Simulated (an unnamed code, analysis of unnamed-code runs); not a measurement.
# ThBr4 (I4_1/amd): does an added electron stay on Th?

Question: does an added electron stay on the Th atom where it is started in ThBr4 (I4_1/amd), and if so, how high is the barrier for a hop to another Th site nearby? Model: a cell of 80 host atoms.

Program: the unnamed code. Level of theory: plane-wave PAW DFT, PBEsol+U; relaxation of all atoms of a supercell at fixed charge in a uniform background; PAW set soft_1. Results are calculated unless marked as measured.

## (1) Set-up

The cell holds 80 atoms: 16 Th and 64 Br. Its edges and angles: a = 14.884 Å, b = 14.884 Å, c = 14.884 Å, α = 106.6°, β = 106.6°, γ = 115.4°. It derives from ThBr4 (space group I4_1/amd). Nearest the centre at fractional (0.688, 0.562, 0.625): Br53 at 1.69 Å, Br76 at 1.69 Å, Th71 at 2.44 Å, Th72 at 2.44 Å, Br80 at 3.60 Å, Br48 at 3.60 Å, Br54 at 3.60 Å, Br75 at 3.60 Å.

Hubbard terms: Th f 5.0 eV. They were chosen, not fitted, to curb self-interaction in the shells named, the trial site's among them. The two sites are Th72 and Th71. The cell's shortest repeat is 14.9 Å.

## (2) The cell without the carrier

The neutral cell is relaxed first, from small random displacements, so that bond lengths and moments with the carrier can be set beside those of a relaxed cell without it.

neutral.relax/input.yaml

```yaml
crystal:
  lattice:
    - [-8.89666131, 8.89666131, 7.95163018]
    - [8.89666131, -8.89666131, 7.95163018]
    - [8.89666131, 8.89666131, -7.95163018]
  atoms:
    - { symbol: Th, position: [0.375, 0.125, 0.25] }
    - { symbol: Th, position: [0.0, 0.0, 0.0] }
    - { symbol: Br, position: [0.120146, 0.462702, 0.157444] }
    - { symbol: Br, position: [0.337702, 0.430258, 0.092556] }
    - { symbol: Br, position: [0.037298, 0.194742, 0.157444] }
    - { symbol: Br, position: [0.254854, 0.162298, 0.092556] }
    - { symbol: Br, position: [0.069742, 0.162298, 0.407444] }
    - { symbol: Br, position: [0.037298, 0.379854, 0.342556] }
    - { symbol: Br, position: [0.305258, 0.462702, 0.342556] }
    - { symbol: Br, position: [0.337702, 0.245146, 0.407444] }
    - { symbol: Th, position: [0.375, 0.125, 0.75] }
    - { symbol: Th, position: [0.0, 0.0, 0.5] }
    - { symbol: Br, position: [0.120146, 0.462702, 0.657444] }
    - { symbol: Br, position: [0.337702, 0.430258, 0.592556] }
    - { symbol: Br, position: [0.037298, 0.194742, 0.657444] }
    - { symbol: Br, position: [0.254854, 0.162298, 0.592556] }
    - { symbol: Br, position: [0.069742, 0.162298, 0.907444] }
    - { symbol: Br, position: [0.037298, 0.379854, 0.842556] }
    - { symbol: Br, position: [0.305258, 0.462702, 0.842556] }
    - { symbol: Br, position: [0.337702, 0.245146, 0.907444] }
    - { symbol: Th, position: [0.375, 0.625, 0.25] }
    - { symbol: Th, position: [0.0, 0.5, 0.0] }
    - { symbol: Br, position: [0.120146, 0.962702, 0.157444] }
    - { symbol: Br, position: [0.337702, 0.930258, 0.092556] }
    - { symbol: Br, position: [0.037298, 0.694742, 0.157444] }
    - { symbol: Br, position: [0.254854, 0.662298, 0.092556] }
    - { symbol: Br, position: [0.069742, 0.662298, 0.407444] }
    - { symbol: Br, position: [0.037298, 0.879854, 0.342556] }
    - { symbol: Br, position: [0.305258, 0.962702, 0.342556] }
    - { symbol: Br, position: [0.337702, 0.745146, 0.407444] }
    - { symbol: Th, position: [0.375, 0.625, 0.75] }
    - { symbol: Th, position: [0.0, 0.5, 0.5] }
    - { symbol: Br, position: [0.120146, 0.962702, 0.657444] }
    - { symbol: Br, position: [0.337702, 0.930258, 0.592556] }
    - { symbol: Br, position: [0.037298, 0.694742, 0.657444] }
    - { symbol: Br, position: [0.254854, 0.662298, 0.592556] }
    - { symbol: Br, position: [0.069742, 0.662298, 0.907444] }
    - { symbol: Br, position: [0.037298, 0.879854, 0.842556] }
    - { symbol: Br, position: [0.305258, 0.962702, 0.842556] }
    - { symbol: Br, position: [0.337702, 0.745146, 0.907444] }
    - { symbol: Th, position: [0.875, 0.125, 0.25] }
    - { symbol: Th, position: [0.5, 0.0, 0.0] }
    - { symbol: Br, position: [0.620146, 0.462702, 0.157444] }
    - { symbol: Br, position: [0.837702, 0.430258, 0.092556] }
    - { symbol: Br, position: [0.537298, 0.194742, 0.157444] }
    - { symbol: Br, position: [0.754854, 0.162298, 0.092556] }
    - { symbol: Br, position: [0.569742, 0.162298, 0.407444] }
    - { symbol: Br, position: [0.537298, 0.379854, 0.342556] }
    - { symbol: Br, position: [0.805258, 0.462702, 0.342556] }
    - { symbol: Br, position: [0.837702, 0.245146, 0.407444] }
    - { symbol: Th, position: [0.875, 0.125, 0.75] }
    - { symbol: Th, position: [0.5, 0.0, 0.5] }
    - { symbol: Br, position: [0.620146, 0.462702, 0.657444] }
    - { symbol: Br, position: [0.837702, 0.430258, 0.592556] }
    - { symbol: Br, position: [0.537298, 0.194742, 0.657444] }
    - { symbol: Br, position: [0.754854, 0.162298, 0.592556] }
    - { symbol: Br, position: [0.569742, 0.162298, 0.907444] }
    - { symbol: Br, position: [0.537298, 0.379854, 0.842556] }
    - { symbol: Br, position: [0.805258, 0.462702, 0.842556] }
    - { symbol: Br, position: [0.837702, 0.245146, 0.907444] }
    - { symbol: Th, position: [0.875, 0.625, 0.25] }
    - { symbol: Th, position: [0.5, 0.5, 0.0] }
    - { symbol: Br, position: [0.620146, 0.962702, 0.157444] }
    - { symbol: Br, position: [0.837702, 0.930258, 0.092556] }
    - { symbol: Br, position: [0.537298, 0.694742, 0.157444] }
    - { symbol: Br, position: [0.754854, 0.662298, 0.092556] }
    - { symbol: Br, position: [0.569742, 0.662298, 0.407444] }
    - { symbol: Br, position: [0.537298, 0.879854, 0.342556] }
    - { symbol: Br, position: [0.805258, 0.962702, 0.342556] }
    - { symbol: Br, position: [0.837702, 0.745146, 0.407444] }
    - { symbol: Th, position: [0.875, 0.625, 0.75] }
    - { symbol: Th, position: [0.5, 0.5, 0.5] }
    - { symbol: Br, position: [0.620146, 0.962702, 0.657444] }
    - { symbol: Br, position: [0.837702, 0.930258, 0.592556] }
    - { symbol: Br, position: [0.537298, 0.694742, 0.657444] }
    - { symbol: Br, position: [0.754854, 0.662298, 0.592556] }
    - { symbol: Br, position: [0.569742, 0.662298, 0.907444] }
    - { symbol: Br, position: [0.537298, 0.879854, 0.842556] }
    - { symbol: Br, position: [0.805258, 0.962702, 0.842556] }
    - { symbol: Br, position: [0.837702, 0.745146, 0.907444] }
basis:
  ecutwfc: 420
  xc_grid: 2
hamiltonian:
  xc: pbesol
  hubbard:
    sites: [{ species: Th, l: f, u_eff: 5.0 }]
    projectors: ortho-atomic
  pseudopotentials: { kind: paw, paw: { folder: soft_1 }, xc_functional: pbe }
kpoints:
  mp_grid: { grid: [1, 1, 1] }
scf:
  occupations: { method: fermi_dirac, width: 0.01 }
  max_iter: 120
  lower_state_search: "off"
output:
  forces: true
relax:
  f_tol: 0.02
  max_steps: 70
  random_displacement: { amplitude: 0.04, seed: 2371 }
checkpoint:
  write: "../neutral.relax.run"
  compress: false
  write_wavefunctions: true
  write_every: 100000
```

Run with:

```bash
$ dft run input.yaml --threads 4 --pin off --max-ram 17899MiB --backend cpu --events-out ev --progress --plain --runs-dir out
```

Numbers of over 12 decimals in the logs are rounded to 6 here.

What it wrote:

```text
[... repeated set-up lines and file paths are left out, and long positions are rounded to six places ...]
Engine: dft, aarch64-unknown-linux-gnu
Pseudopotentials: kind: paw
Pseudopotential: Th, paw, valence charge 12, recommended cutoff 420 eV (normal), soft_1/Th.paw
Pseudopotential: Br, paw, valence charge 7, recommended cutoff 420 eV (normal), soft_1/Br.paw
Functional definition: PBEsol
  exchange = pbesol_x
  correlation = pbesol_c
Crystal: 80 atoms, lattice volume = 2517.505 Å³
Basis set: ecut = 420 eV, 49135 PW (Γ), exchange–correlation on 200×200×200 points (8 copies of the dense FFT grid, shifted against one another)
Bands: 400, of which v1, the nominal top of the filled ones, is band 320 counted from 1 (319 counted from 0)
Symmetry: 1 space group operations
k-points: 1
Non-local potential: Th, projectors of the file, l = 0: 3, l = 1: 2, l = 2: 2, l = 3: 3
Non-local potential: Br, projectors of the file, l = 0: 2, l = 1: 2, l = 2: 2
PAW form: soft (Blöchl's): semilocal exchange-correlation on the pseudo side does not see the compensation charge
PAW frozen core: Th, regenerated for the run's functional, and the local potential with it (the file was generated under x = pbe(κ = 0.804, μ = 0.219515), c = pbe(β = 0.066725))
PAW frozen core: Br, regenerated for the run's functional, and the local potential with it (the file was generated under x = pbe(κ = 0.804, μ = 0.219515), c = pbe(β = 0.066725))
PAW one-centre angular grid: Th, 590 points (default); XC on 64 Gauss nodes
PAW one-centre angular grid: Br, 110 points (default); XC on 64 Gauss nodes
[...]
atom  54  Br    -0.00150963    -0.00040554    -0.00015666
  [... 4 atoms left out ...]
  atom  59  Br     0.00012078    -0.00017428    -0.00091197
  [... 7 atoms left out ...]
  atom  67  Br    -0.00016884    -0.00004312    -0.00052950
  [... 3 atoms left out ...]
  atom  71  Th     0.00385729     0.00109521     0.00241711
  atom  72  Th     0.00004185     0.00002432     0.00040772
  [... 2 atoms left out ...]
  atom  75  Br     0.00001272    -0.00069590     0.00101888
  atom  76  Br     0.00042778    -0.00145171    -0.00068166
  [... 3 atoms left out ...]
  atom  80  Br    -0.00244865    -0.00063828    -0.00055823
  max |Σ_I F_I| component: 5.14e-5 eV/Å
--- Band table (eV) ---
  k-point 0: bands = ["-35.0677", "-35.0670", "-35.0670", "-35.0667", [... 392 left out ...] "9.2176", "9.2551", "9.2552", "9.2552"]
Occupation matrices written to <dir>
--- Relaxed structure (13 steps of the walk, 12 accepted, 0 SCFs on fresh bases) ---
  F+E_penalty+E_count = -384237.27332096 eV   max|allowed force component| = 4.277e-3 eV/Å
  atoms:
    - { symbol: Th, position: [0.374839, 0.124743, 0.249889] }
    - { symbol: Th, position: [-0.000178, -0.000297, -0.000160] }
    [... 45 atoms left out ...]
    - { symbol: Br, position: [0.526509, 0.379752, 0.329794] }
    [... 4 atoms left out ...]
    - { symbol: Br, position: [0.619769, 0.449602, 0.646508] }
    - { symbol: Br, position: [0.848227, 0.427938, 0.603298] }
    [... 4 atoms left out ...]
    - { symbol: Br, position: [0.802999, 0.473002, 0.853147] }
    [... 7 atoms left out ...]
    - { symbol: Br, position: [0.571587, 0.674952, 0.420045] }
    [... 3 atoms left out ...]
    - { symbol: Th, position: [0.874769, 0.624685, 0.749814] }
    - { symbol: Th, position: [0.499784, 0.499739, 0.499847] }
    [... 2 atoms left out ...]
    - { symbol: Br, position: [0.550052, 0.696503, 0.670120] }
    - { symbol: Br, position: [0.754833, 0.651326, 0.579664] }
    [... 3 atoms left out ...]
    - { symbol: Br, position: [0.824710, 0.744715, 0.896557] }
[key lines of the parts left out:]
SCF converged after 3 iterations
Free energy (F): -384237.273321 eV
Fermi energy:    6.327349 eV
```

Elapsed: 6.3 min, on 4 threads of Arm Neoverse V1, shared host; peak memory 3.2 GiB; 25 min of CPU time.

The largest displacement from an ideal site is 0.213 Å. The cell has lost symmetry on the way: at this sampling the host distorts without any carrier, the carrier can change that, and the distances below mix its own distortion with the host's.

(Part 1 of 2 ends here.)

[Logs are printed without paths, hosts, clocks, repeated set-up lines and the standing remarks that a program may print on its own settings, such as how far it seeks lower states.]

[Hosts, paths, dates, database ids (printed as entryN), source tags and the programs' standing remarks are cut or masked in the printed files.]
